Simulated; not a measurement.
# Calculated records

## Magnetic state of NiPbO3 from several starts

The structure is trigonal, space group R3c (No. 161). The conventional cell has a = 5.392 Å, b = 5.392 Å, c = 14.017 Å, α = 90.00°, β = 90.00°, γ = 120.00°. Nearest to Ni lie 6 O at 2.03 to 2.11 Å. Nearest to Pb lie 6 O at 2.15 to 2.30 Å. Nearest to O lie 2 Ni at 2.03 to 2.11 Å and 2 Pb at 2.15 to 2.30 Å. Farther neighbours and most contacts between anions are not listed.

```
Ni Pb O
1.0
     2.69601    1.55654    4.67236
    -2.69601    1.55654    4.67236
     0.00000   -3.11308    4.67236
Ni Pb O
2 2 6
Direct
  0.00177 0.00177 0.00177
  0.50177 0.50177 0.50177
  0.78611 0.78611 0.78611
  0.28611 0.28611 0.28611
  0.87051 0.62493 0.21573
  0.62493 0.21573 0.87051
  0.21573 0.87051 0.62493
  0.37051 0.71573 0.12493
  0.71573 0.12493 0.37051
  0.12493 0.37051 0.71573
```

```
method                            : PBEsol with U = 6 eV on Ni d; plane-wave spin-polarised DFT, collinear, default PAW files, self-consistent single point (and 2 further levels or steps)
program                           : unnamed code
settings of one run               : cutoff 420 eV, 6×6×6 k-mesh, Fermi-Dirac occupations, smearing width 0.05 eV, start orbitals atoms, PAW set soft 2
cost                              : 4 runs, 11 min in all on 4 threads of Arm Neoverse V2, shared host (the runs of this entry)
notes                             : In doubt: warnings of the run leave room for a lower electronic state (in some of the runs), so energies may not be the lowest and differences between runs may mislead. Functional: PBEsol with U = 6 eV on Ni d. The cell is a computed entry of a database, at its computed volume; whether it is the phase that this substance takes at low temperature was not checked, so the results belong to this structure alone.
lowest state found                : antiferromagnetic (initial antiferro +−)
largest site moment in that state : 1.64 μB
net moment a cell in that state   : 0 μB
next state                        : ferromagnetic, 53.5 meV a magnetic atom higher
```

Of the runs that finished, the antiferromagnetic state from the start «antiferro +−» lies lowest, with moments up to 1.64 μB, 53 meV a magnetic atom below the next, a ferromagnetic state. The moments on Ni change by no more than 3 % between the orders, so they keep their size.

[Logs and program files are shortened in this print: banners, set-up blocks, solver, clock and traceback lines can be left out without a mark of their own.]

[Logs are printed without paths, hosts, clocks, repeated set-up lines and the standing remarks that a program may print on its own settings, such as how far it seeks lower states.]

[Hosts, paths, dates, database ids (printed as entryN), source tags and the programs' standing remarks are cut or masked in the printed files.]

[Where a cell is said to come from a database of computed structures, the database is the Materials Project.]
